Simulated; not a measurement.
# Meshes and cutoff for the phonons of CaS (Oldhamite, Fm-3m), part 2 of 3

How do the frequencies of CaS (Oldhamite, Fm-3m) move with q mesh, k mesh and cutoff?

DFT PBE, scalar-relativistic, plane waves, PAW; PAW set soft_1.

So far, highest frequency on the path or at a solved wavevector (cm⁻¹): step 3 (the dispersion) 336; step 4 (q mesh 2×2×2) 336. The relaxed cell has a = 5.712 Å (conventional setting).

The database entry behind the starting cell differs from later determinations by our own check (0.1 to 0.3 % short, probably kX units), so it need not match the best structure at ambient conditions.

## Step 7: Side by side

Times are for 4 threads of Arm Neoverse V1, shared host. The series side by side:

| no. | q mesh | k-mesh | mean frequency (cm⁻¹) | zero-point energy per atom (meV) | lowest frequency on the path (cm⁻¹) | time | memory (GiB) |
| --- | --- | --- | --- | --- | --- | --- | --- |
| 1 | 2×2×2 | 8×8×8 | 191.7 | 35.65 | 0 | 11 s | 0.51 |
| 2 | 3×3×3 | 9×9×9 | 191.6 | 35.64 | 0 | 40 s | 0.79 |
| 3 | 6×6×6 | 12×12×12 | 191.8 | 35.67 | 0 | 10 min | 2.2 |

The runs together. Table of phonon density of states by wavenumber; read off at these points; values in 1/cm⁻¹/cell:

| wavenumber (cm⁻¹) | 2×2×2, 8×8×8 | 3×3×3, 9×9×9 | 6×6×6, 12×12×12 |
| --- | --- | --- | --- |
| 2 | 0 | 0 | 0 |
| 18 | 9.0e-5 | 2.5e-4 | 1.5e-4 |
| 32 | 4.5e-4 | 9.1e-4 | 6.5e-4 |
| 52 | 0.00135 | 0.0023 | 0.00183 |
| 68 | 0.0025 | 0.0038 | 0.00331 |
| 82 | 0.00429 | 0.00585 | 0.00553 |
| 98 | 0.00735 | 0.00884 | 0.00913 |
| 112 | 0.0140 | 0.0141 | 0.0154 |
| 132 | 0.0356 | 0.0275 | 0.0286 |
| 142 | 0.0533 | 0.0339 | 0.0346 |
| 148 | 0.0379 | 0.0408 | 0.0411 |
| 162 | 0.0199 | 0.0216 | 0.021 |
| 178 | 0.0175 | 0.0115 | 0.0133 |
| 188 | 0.0571 | 0.0367 | 0.02 |
| 192 | 0.0413 | 0.0706 | 0.0702 |
| 208 | 0.0446 | 0.0476 | 0.0504 |
| 222 | 0.0650 | 0.0668 | 0.0625 |
| 228 | 0.0482 | 0.0406 | 0.0425 |
| 232 | 0.0597 | 0.0534 | 0.0450 |
| 242 | 0.0396 | 0.0357 | 0.0412 |
| 258 | 0.0111 | 0.0133 | 0.0138 |
| 272 | 0.00964 | 0.00959 | 0.00978 |
| 288 | 0.00749 | 0.00754 | 0.0075 |
| 308 | 0.00544 | 0.00559 | 0.00538 |
| 322 | 0.00361 | 0.00385 | 0.00377 |
| 338 | 0 | 1.0e-5 | 1.0e-5 |

The runs together, line C_V. Table of C_V by temperature; values in J/mol-atom/K:

| temperature (K) | 2×2×2, 8×8×8 | 3×3×3, 9×9×9 | 6×6×6, 12×12×12 |
| --- | --- | --- | --- |
| 0 | 0 | 0 | 0 |
| 50 | 4.31 | 4.37 | 4.34 |
| 100 | 13.9 | 13.9 | 13.8 |
| 150 | 18.8 | 18.8 | 18.8 |
| 200 | 21.2 | 21.2 | 21.2 |
| 250 | 22.4 | 22.4 | 22.4 |
| 300 | 23.2 | 23.2 | 23.1 |
| 350 | 23.6 | 23.6 | 23.6 |
| 400 | 23.9 | 23.9 | 23.9 |
| 450 | 24.1 | 24.1 | 24.1 |
| 500 | 24.3 | 24.3 | 24.3 |
| 550 | 24.4 | 24.4 | 24.4 |
| 600 | 24.5 | 24.5 | 24.5 |
| 650 | 24.5 | 24.5 | 24.5 |
| 700 | 24.6 | 24.6 | 24.6 |
| 750 | 24.6 | 24.6 | 24.6 |
| 800 | 24.7 | 24.7 | 24.7 |
| 850 | 24.7 | 24.7 | 24.7 |
| 900 | 24.7 | 24.7 | 24.7 |
| 950 | 24.8 | 24.8 | 24.8 |
| 1000 | 24.8 | 24.8 | 24.8 |

## Step 8: Another k mesh, k-mesh 2×2×2, q mesh 2×2×2

The k mesh is changed to 2×2×2 on a small fixed q mesh, to find the coarsest that serves.

The input, input.yaml:

```yaml
crystal:
  lattice:
    - [0.0, 2.8559400276, 2.8559400276]
    - [2.8559400276, 0.0, 2.8559400276]
    - [2.8559400276, 2.8559400276, 0.0]
  atoms:
    - { symbol: Ca, position: [0.0, 0.0, 0.0] }
    - { symbol: S, position: [0.5, 0.5, 0.5] }
kpoints:
  mp_grid: { grid: [2, 2, 2] }
hamiltonian:
  xc: pbe
  pseudopotentials: { kind: paw, paw: { folder: soft_1 } }
scf:
  occupations: { method: fixed }
output:
  eigenvalues: true
phonons:
  method: dfpt
  dielectric: true
  rigid_motions: translations
  qmesh: [2, 2, 2]
  temperatures: { t_max: 1000, t_step: 50 }
  qpath:
    path:
      - [[0.0, 0.0, 0.0], [0.5, 0.0, 0.5], [0.625, 0.25, 0.625]]
      - [[0.375, 0.375, 0.75], [0.0, 0.0, 0.0], [0.5, 0.5, 0.5], [0.5, 0.25, 0.75], [0.5, 0.0, 0.5]]
    npoints: 10
```

Run with:

```sh
$ dft run input.yaml --threads 4 --pin off --max-ram 10240MiB --backend cpu --events-out ev --progress --plain --runs-dir out
```

Numbers of over 12 decimals in the logs are rounded to 6 here.

What it wrote:

```text
[...]
Crystal: 2 atoms, lattice volume = 46.588 Å³
Basis set: ecut = 420 eV, 941 PW (Γ), exchange–correlation on 54×54×54 points (8 copies of the dense FFT grid, shifted against one another)
Bands: 12, of which v1, the nominal top of the filled ones, is band 8 counted from 1 (7 counted from 0)
Symmetry: 48 space group operations
k-points: 4 of 8 (irreducible under 8 space group operations)
[...]
SCF iter   1: F=—  HF=-2722.885884 eV  |F-HF|=—  |Δ(HF+E_count)|=         —  Δρ=3.49e-2  dr2=7.09e-1  ethr=3.10e-3  ⟨swp⟩=4.0  Hψ=268  notcnv=0  defer=2
[...]
SCF iter   9: F=-2722.686035 eV  HF=-2722.686035 eV  |F-HF|=9.09e-13  |Δ(HF+E_count)|=  1.36e-11  Δρ=4.40e-8  dr2=1.21e-12  ethr=1.00e-12  ⟨swp⟩=8.0  Hψ=308  notcnv=0
SCF 1 converged in 9 iterations: F = -2722.686035 eV  dr2 = 1.21e-12
[...]
DFPT response loops at Γ: preconditioner auto → none (the input reference at scf.mixing.eps_inf says where Resta's filter doesn't serve); β = 0.50; Broyden in place of MSR1
── the response to a field inside a basis, on 4×4×4 k-points: an SCF that follows is theirs, and a resumed run solves both again ──
Bands: 9, of which v1, the nominal top of the filled ones, is band 8 counted from 1 (7 counted from 0)
k-points: 10 of 64 (irreducible under 12 space group operations)
[...]
Eigensolver: Dense (10 Hₖ)
SCF iter   1: F=—  HF=-2723.281566 eV  |F-HF|=—  |Δ(HF+E_count)|=         —  Δρ=8.77e-3  dr2=7.46e-2  ethr=1.00e-1
[...]
SCF iter   5: F=-2723.264120 eV  HF=-2723.264119 eV  |F-HF|=2.38e-7  |Δ(HF+E_count)|=   1.32e-5  Δρ=1.94e-5  dr2=9.85e-8  ethr=1.09e-7
SCF 1 converged in 5 iterations: F = -2723.264120 eV  dr2 = 9.85e-8
[...]
WARN: field response: ε∞ stands inside a basis, on 4×4×4 points; the force constants stand on the 2×2×2 k-mesh, whose period is 7.91 times the interband length at k = (0.0000, 0.0000, 0.0000), direct gap 3.925 eV, under 14: take them and everything formed from them as unconverged, and compare with a denser kpoints.mp_grid
[...]
SCF converged after 9 iterations
Free energy (F): -2722.686035 eV
[...]
Internal energy: -2722.686035 eV  (E = F + TS)
E sigma→0 (E₀):  -2722.686035 eV
Fermi energy:    6.134381 eV
[...]
--- Band table (eV) ---
  k-point 0: bands = [... 4 lower, -5.1370, 6.1344, 6.1344, 6.1344, 10.0591, 10.0591, 10.0591, 10.1468]
  k-point 1: bands = [... 4 lower, -4.3302, 2.9963, 4.9489, 4.9489, 11.2153, 11.9307, 12.0141, 12.0141]
  k-point 2: bands = [... 4 lower, -4.5029, 3.8138, 5.3078, 5.3078, 8.3181, 11.4403, 11.9398, 12.5759]
  k-point 3: bands = [... 4 lower, -4.5029, 3.8138, 5.3078, 5.3078, 8.3181, 11.4403, 11.9398, 12.5759]
--- Phonons (Γ-DFPT): 2 representative perturbations + reference, on 4 of 8 k-points (Σ response iterations 7) ---
  k mesh reduced under 8 symmetry operations, with k and −k counted as one. Each operation leaves every solved perturbation unchanged. A smaller set is not considered because the run solves the response to a homogeneous field
  ASR residual: 6.050e-5 → 0.000e0 eV/Å²; symmetrization residual: 2.634e-7 eV/Å²
  ASR residual per site (eV/Å²): 4.16e-5 6.05e-5
  Γ frequencies (cm⁻¹): 0.00 0.00 0.00 61.01 61.01 61.01
  ε∞ (high-frequency dielectric tensor):
        4.986885    -0.000000     0.000000
       -0.000000     4.986885    -0.000000
        0.000000    -0.000000     4.986885
  ε⁰ (static dielectric tensor: ions relaxed, cell fixed):
       93.650561    -0.000000    -0.000000
       -0.000000    93.650561    -0.000000
       -0.000000    -0.000000    93.650561
  ε⁰ − ε∞ (ionic part):
       88.663676    -0.000000    -0.000000
       -0.000000    88.663676     0.000000
       -0.000000     0.000000    88.663676
  softest optical mode at Γ: 61.01 cm⁻¹; the repairs (sum rule, projections) moved no ω² at Γ by more than (0.73 cm⁻¹)²
  Born effective charges Z* (e; rows j = field, columns β = displacement):
    site 0:
         2.35900    0.00000   -0.00000
        -0.00000    2.35900    0.00000
        -0.00000   -0.00000    2.35900
    site 1:
        -2.35900   -0.00000    0.00000
         0.00000   -2.35900   -0.00000
         0.00000    0.00000   -2.35900
  Z* charge neutrality: 6.190e-3 e pre-enforcement
  solved inside a basis spanned on kpoints, on 4×4×4 k-points, its susceptibility summed on 8×8×8: ε∞ is read to err by 1.7e-2, Z* by 5.5e-2 e (field_mesh: kpoints solves on kpoints); Z* is corrected for what the basis lacks
  optical modes at Γ without the LO–TO term, one row a degenerate level:
      ω (cm⁻¹)  modes    IR ((D/Å)²/amu)
         61.01      3            21.6239
  optical modes at Γ + LO–TO along q̂ = [1.0000, 0.0000, 0.0000]:
      ω (cm⁻¹)  modes    IR ((D/Å)²/amu)
         61.01      2            14.4159
        264.37      1             7.2080
  optical modes at Γ + LO–TO along q̂ = [0.0000, 1.0000, 0.0000]:
      ω (cm⁻¹)  modes    IR ((D/Å)²/amu)
         61.01      2            14.4159
        264.37      1             7.2080
  optical modes at Γ + LO–TO along q̂ = [0.0000, 0.0000, 1.0000]:
      ω (cm⁻¹)  modes    IR ((D/Å)²/amu)
         61.01      2            14.4159
        264.37      1             7.2080
--- Phonons (arbitrary-q DFPT): 3 irreducible q on the 2×2×2 mesh ---
[...]
interpolated dispersion: 63 rows × 6 modes
[...]
zero-point energy: 0.056806 eV/cell   skipped modes (ω ≤ 0): 5, of them read as no rigid motion or as one in doubt: 2 (7.500e-4 modes/cell left out, lowest -10.92 cm⁻¹)   left out of the sums: 1.88e-4 of the cell's modes: C_V's classical limit lies that fraction below 3 k_B per atom; for a crystal, a wire or a layer, F and S can be off by more, and a phonons.interpolated_qmesh denser along its periods is the remedy for the sampling
```

The job ended after 5.8 s (4 threads of Arm Neoverse V1, shared host; peak memory 0.36 GiB).

The run finished; it serves as a test, and its numbers are not taken as the result.

## Step 9: Another k mesh, k-mesh 4×4×4, q mesh 2×2×2

The k mesh is changed to 4×4×4 on a small fixed q mesh, to find the coarsest that serves.

Edit input.yaml of step 8 so:

```diff
@@ -9,3 +9,3 @@
 kpoints:
-  mp_grid: { grid: [2, 2, 2] }
+  mp_grid: { grid: [4, 4, 4] }
 hamiltonian:
```

What it wrote:

```text
[...]
Crystal: 2 atoms, lattice volume = 46.588 Å³
Basis set: ecut = 420 eV, 941 PW (Γ), exchange–correlation on 54×54×54 points (8 copies of the dense FFT grid, shifted against one another)
Bands: 12, of which v1, the nominal top of the filled ones, is band 8 counted from 1 (7 counted from 0)
Symmetry: 48 space group operations
k-points: 13 of 64 (irreducible under 8 space group operations, time reversal used)
[...]
SCF iter   1: F=—  HF=-2723.517073 eV  |F-HF|=—  |Δ(HF+E_count)|=         —  Δρ=3.56e-2  dr2=7.85e-1  ethr=3.10e-3  ⟨swp⟩=4.8  Hψ=909  notcnv=0  defer=10
[...]
SCF iter   9: F=-2723.253290 eV  HF=-2723.253290 eV  |F-HF|=0.00e0  |Δ(HF+E_count)|=  8.91e-11  Δρ=2.26e-8  dr2=3.27e-13  ethr=1.00e-12  ⟨swp⟩=8.9  Hψ=1084  notcnv=0
SCF 1 converged in 9 iterations: F = -2723.253290 eV  dr2 = 3.27e-13
[...]
Bands: 9, of which v1, the nominal top of the filled ones, is band 8 counted from 1 (7 counted from 0)
k-points: 10 of 64 (irreducible under 12 space group operations)
[...]
Eigensolver: Dense (10 Hₖ)
SCF iter   1: F=—  HF=-2723.263208 eV  |F-HF|=—  |Δ(HF+E_count)|=         —  Δρ=3.61e-4  dr2=1.28e-4  ethr=1.00e-1
[...]
SCF iter   4: F=-2723.263180 eV  HF=-2723.263180 eV  |F-HF|=1.93e-8  |Δ(HF+E_count)|=   9.72e-7  Δρ=7.94e-6  dr2=2.88e-8  ethr=7.52e-9
SCF 1 converged in 4 iterations: F = -2723.263180 eV  dr2 = 2.88e-8
[...]
SCF converged after 9 iterations
Free energy (F): -2723.253290 eV
[...]
Internal energy: -2723.253290 eV  (E = F + TS)
E sigma→0 (E₀):  -2723.253290 eV
Fermi energy:    5.902078 eV
[...]
--- Band table (eV; the first three rows and the last of 13) ---
  k-point 0: bands = [... 4 lower, -5.3884, 5.9021, 5.9021, 5.9021, 9.9965, 10.0563, 10.0563, 10.0563]
  k-point 1: bands = [... 4 lower, -5.0176, 4.0963, 5.2462, 5.2462, 10.1696, 10.8511, 10.8511, 12.0346]
  k-point 2: bands = [... 4 lower, -4.6001, 2.8422, 4.7653, 4.7653, 11.0928, 11.9221, 12.0545, 12.0545]
  k-point 12: bands = [... 4 lower, -4.6635, 4.1366, 4.1366, 4.3721, 10.7074, 10.7074, 11.8554, 12.2712]
[...]
ASR residual: 1.255e-5 → 0.000e0 eV/Å²; symmetrization residual: 1.858e-6 eV/Å²
  ASR residual per site (eV/Å²): 8.37e-6 1.26e-5
  Γ frequencies (cm⁻¹): 0.00 0.00 0.00 210.96 210.96 210.96
  ε∞ (high-frequency dielectric tensor):
        4.984696     0.000000     0.000000
        0.000000     4.984696    -0.000000
        0.000000    -0.000000     4.984696
  ε⁰ (static dielectric tensor: ions relaxed, cell fixed):
       12.398673     0.000000     0.000000
        0.000000    12.398673    -0.000000
        0.000000    -0.000000    12.398673
  ε⁰ − ε∞ (ionic part):
        7.413977     0.000000     0.000000
        0.000000     7.413977    -0.000000
        0.000000    -0.000000     7.413977
[...]
Born effective charges Z* (e; rows j = field, columns β = displacement):
    site 0:
         2.35889    0.00000    0.00000
         0.00000    2.35889   -0.00000
         0.00000   -0.00000    2.35889
    site 1:
        -2.35889   -0.00000   -0.00000
        -0.00000   -2.35889    0.00000
        -0.00000    0.00000   -2.35889
  Z* charge neutrality: 6.446e-3 e pre-enforcement
[...]
optical modes at Γ without the LO–TO term, one row a degenerate level:
      ω (cm⁻¹)  modes    IR ((D/Å)²/amu)
        210.96      3            21.6219
  optical modes at Γ + LO–TO along q̂ = [1.0000, 0.0000, 0.0000]:
      ω (cm⁻¹)  modes    IR ((D/Å)²/amu)
        210.96      2            14.4146
        332.71      1             7.2073
  optical modes at Γ + LO–TO along q̂ = [0.0000, 1.0000, 0.0000]:
      ω (cm⁻¹)  modes    IR ((D/Å)²/amu)
        210.96      2            14.4146
        332.71      1             7.2073
  optical modes at Γ + LO–TO along q̂ = [0.0000, 0.0000, 1.0000]:
      ω (cm⁻¹)  modes    IR ((D/Å)²/amu)
        210.96      2            14.4146
        332.71      1             7.2073
--- Phonons (arbitrary-q DFPT): 3 irreducible q on the 2×2×2 mesh ---
[...]
interpolated dispersion: 63 rows × 6 modes
[...]
```

It took 6.5 s on 4 threads; peak memory 0.39 GiB; 22 s of CPU time.

The run finished; it serves as a test, and its numbers are not taken as the result.

## Step 10: Another k mesh, k-mesh 6×6×6, q mesh 2×2×2

The k mesh is changed to 6×6×6 on a small fixed q mesh, to find the coarsest that serves.

Edit input.yaml of step 9 so:

```diff
@@ -9,3 +9,3 @@
 kpoints:
-  mp_grid: { grid: [4, 4, 4] }
+  mp_grid: { grid: [6, 6, 6] }
 hamiltonian:
```

What it wrote:

```text
[...]
Crystal: 2 atoms, lattice volume = 46.588 Å³
Basis set: ecut = 420 eV, 941 PW (Γ), exchange–correlation on 54×54×54 points (8 copies of the dense FFT grid, shifted against one another)
Bands: 12, of which v1, the nominal top of the filled ones, is band 8 counted from 1 (7 counted from 0)
Symmetry: 48 space group operations
k-points: 30 of 216 (irreducible under 8 space group operations, time reversal used)
[...]
optical modes at Γ + LO–TO along q̂ = [0.0000, 1.0000, 0.0000]:
      ω (cm⁻¹)  modes    IR ((D/Å)²/amu)
        214.47      2            14.4855
        335.39      1             7.2428
  optical modes at Γ + LO–TO along q̂ = [0.0000, 0.0000, 1.0000]:
      ω (cm⁻¹)  modes    IR ((D/Å)²/amu)
        214.47      2            14.4855
        335.39      1             7.2428
--- Phonons (arbitrary-q DFPT): 3 irreducible q on the 2×2×2 mesh ---
[...]
interpolated dispersion: 63 rows × 6 modes
[...]
[key lines of the parts left out:]
SCF converged after 9 iterations
Free energy (F): -2723.263645 eV
Fermi energy:    5.893013 eV
```

It took 11 s on 4 threads; peak memory 0.48 GiB; 39 s of CPU time.

The highest optical mode at the zone centre (no LO-TO term) is 214.5 cm⁻¹, -0.3 cm⁻¹ against the base run.

The log warns of the k mesh: “the force constants stand on the 6×6×6 k-mesh, whose period is 13.51 times the interband length at k = (0.0000, 0.0000, 0.0000), direct gap 4.098 eV, under 14: take them and everything formed from them as unconverged”.

## Step 11: Another k mesh, q mesh 2×2×2

The k mesh is changed to 8×8×8 on a small fixed q mesh, to find the coarsest that serves.

Edit input.yaml of step 10 so:

```diff
@@ -9,3 +9,3 @@
 kpoints:
-  mp_grid: { grid: [6, 6, 6] }
+  mp_grid: { grid: [8, 8, 8] }
 hamiltonian:
```

What it wrote:

```text
[...]
Crystal: 2 atoms, lattice volume = 46.588 Å³
Basis set: ecut = 420 eV, 941 PW (Γ), exchange–correlation on 54×54×54 points (8 copies of the dense FFT grid, shifted against one another)
Bands: 12, of which v1, the nominal top of the filled ones, is band 8 counted from 1 (7 counted from 0)
Symmetry: 48 space group operations
k-points: 59 of 512 (irreducible under 8 space group operations, time reversal used)
[...]
optical modes at Γ + LO–TO along q̂ = [0.0000, 1.0000, 0.0000]:
      ω (cm⁻¹)  modes    IR ((D/Å)²/amu)
        214.73      2            14.4893
        335.58      1             7.2447
  optical modes at Γ + LO–TO along q̂ = [0.0000, 0.0000, 1.0000]:
      ω (cm⁻¹)  modes    IR ((D/Å)²/amu)
        214.73      2            14.4893
        335.58      1             7.2447
--- Phonons (arbitrary-q DFPT): 3 irreducible q on the 2×2×2 mesh ---
[...]
interpolated dispersion: 63 rows × 6 modes
[...]
[key lines of the parts left out:]
SCF converged after 9 iterations
Free energy (F): -2723.264119 eV
Fermi energy:    5.892362 eV
```

It took 18 s on 4 threads; peak memory 0.53 GiB; 67 s of CPU time.

The highest optical mode at the zone centre (no LO-TO term) is 214.7 cm⁻¹, +0.0 cm⁻¹ against the base run.

## Step 12: Another k mesh, k-mesh 12×12×12, q mesh 2×2×2

The k mesh is changed to 12×12×12 on a small fixed q mesh, to find the coarsest that serves.

Edit input.yaml of step 11 so:

```diff
@@ -9,3 +9,3 @@
 kpoints:
-  mp_grid: { grid: [8, 8, 8] }
+  mp_grid: { grid: [12, 12, 12] }
 hamiltonian:
```

What it wrote:

```text
[...]
Crystal: 2 atoms, lattice volume = 46.588 Å³
Basis set: ecut = 420 eV, 941 PW (Γ), exchange–correlation on 54×54×54 points (8 copies of the dense FFT grid, shifted against one another)
Bands: 12, of which v1, the nominal top of the filled ones, is band 8 counted from 1 (7 counted from 0)
Symmetry: 48 space group operations
k-points: 163 of 1728 (irreducible under 8 space group operations, time reversal used)
[...]
optical modes at Γ + LO–TO along q̂ = [0.0000, 1.0000, 0.0000]:
      ω (cm⁻¹)  modes    IR ((D/Å)²/amu)
        214.75      2            14.4936
        335.63      1             7.2468
  optical modes at Γ + LO–TO along q̂ = [0.0000, 0.0000, 1.0000]:
      ω (cm⁻¹)  modes    IR ((D/Å)²/amu)
        214.75      2            14.4936
        335.63      1             7.2468
--- Phonons (arbitrary-q DFPT): 3 irreducible q on the 2×2×2 mesh ---
[...]
interpolated dispersion: 63 rows × 6 modes
[...]
[key lines of the parts left out:]
SCF converged after 9 iterations
Free energy (F): -2723.264151 eV
Fermi energy:    5.892301 eV
```

The job ended after 36 s (4 threads; peak memory 0.91 GiB).

Frequencies (cm⁻¹) solved at each irreducible wavevector; negative means imaginary. Frequencies by wavevector, by row:

| q in reciprocal lattice units | star | mode 1 | mode 2 | mode 3 | mode 4 | mode 5 | mode 6 |
| --- | --- | --- | --- | --- | --- | --- | --- |
| 0 0 0 | 1 | 0 | 0 | 0 | 214.8 | 214.8 | 214.8 |
| 0 0 -0.5 | 4 | 154 | 154 | 188.8 | 188.8 | 260.1 | 269.3 |
| 0 -0.5 -0.5 | 3 | 119.6 | 119.6 | 179.2 | 223.2 | 223.2 | 242.8 |

The highest optical mode at the zone centre (no LO-TO term) is 214.8 cm⁻¹, +0.0 cm⁻¹ against the base run.

## Step 13: Comparing the runs

Times are for 4 threads of Arm Neoverse V1, shared host. The series side by side:

| no. | k-mesh | lowest mode on the q mesh (acoustic modes at Γ apart) (cm⁻¹) | highest frequency on the path or at a solved wavevector (cm⁻¹) | time | memory (GiB) |
| --- | --- | --- | --- | --- | --- |
| 1 | 6×6×6 | 119.5 | 335.4 | 11 s | 0.48 |
| 2 | 8×8×8 | 119.5 | 335.6 | 18 s | 0.53 |
| 3 | 12×12×12 | 119.6 | 335.6 | 36 s | 0.91 |

The runs together. The phonon density of states by wavenumber; read off at these points; values in 1/cm⁻¹/cell:

| wavenumber (cm⁻¹) | 6×6×6 | 8×8×8 | 12×12×12 |
| --- | --- | --- | --- |
| 2 | 0 | 0 | 0 |
| 12 | 4.0e-5 | 4.0e-5 | 4.0e-5 |
| 28 | 3.4e-4 | 3.4e-4 | 3.4e-4 |
| 38 | 6.2e-4 | 6.2e-4 | 6.2e-4 |
| 48 | 0.0011 | 0.0011 | 0.0011 |
| 62 | 0.00209 | 0.00209 | 0.00209 |
| 72 | 0.003 | 0.00301 | 0.00301 |
| 82 | 0.00428 | 0.00429 | 0.00429 |
| 92 | 0.00612 | 0.00612 | 0.00612 |
| 108 | 0.0109 | 0.0109 | 0.0109 |
| 118 | 0.0201 | 0.0200 | 0.0200 |
| 128 | 0.0324 | 0.0324 | 0.0324 |
| 142 | 0.0534 | 0.0533 | 0.0532 |
| 152 | 0.0405 | 0.0404 | 0.0404 |
| 162 | 0.0198 | 0.0199 | 0.0199 |
| 178 | 0.0177 | 0.0175 | 0.0175 |
| 188 | 0.0571 | 0.0570 | 0.0571 |
| 198 | 0.0368 | 0.0367 | 0.0367 |
| 212 | 0.0495 | 0.0491 | 0.0491 |
| 222 | 0.0650 | 0.0650 | 0.0651 |
| 232 | 0.0590 | 0.0597 | 0.0597 |
| 248 | 0.0168 | 0.0168 | 0.0168 |
| 258 | 0.0111 | 0.0111 | 0.0111 |
| 268 | 0.0102 | 0.0102 | 0.0102 |
| 278 | 0.00864 | 0.00863 | 0.00863 |
| 292 | 0.00697 | 0.00697 | 0.00696 |
| 302 | 0.00594 | 0.00594 | 0.00594 |
| 312 | 0.00489 | 0.00489 | 0.00489 |
| 328 | 0.00279 | 0.00281 | 0.00281 |
| 338 | 0 | 0 | 1.0e-5 |

The runs together, line C_V. The C_V, 6×6×6 = 8×8×8 = 12×12×12 by temperature:

| temperature (K) | C_V, 6×6×6 = 8×8×8 = 12×12×12 (J/mol-atom/K) |
| --- | --- |
| 0 | 0 |
| 50 | 4.31 |
| 100 | 13.9 |
| 150 | 18.8 |
| 200 | 21.2 |
| 250 | 22.4 |
| 300 | 23.2 |
| 350 | 23.6 |
| 400 | 23.9 |
| 450 | 24.1 |
| 500 | 24.3 |
| 550 | 24.4 |
| 600 | 24.5 |
| 650 | 24.5 |
| 700 | 24.6 |
| 750 | 24.6 |
| 800 | 24.7 |
| 850 | 24.7 |
| 900 | 24.7 |
| 950 | 24.8 |
| 1000 | 24.8 |

(Continued in part 3 of 3.)

[Logs are printed without paths, hosts, clocks, repeated set-up lines and the standing remarks that a program may print on its own settings, such as how far it seeks lower states.]

[Hosts, paths, dates, database ids (printed as entryN), source tags and the programs' standing remarks are cut or masked in the printed files.]
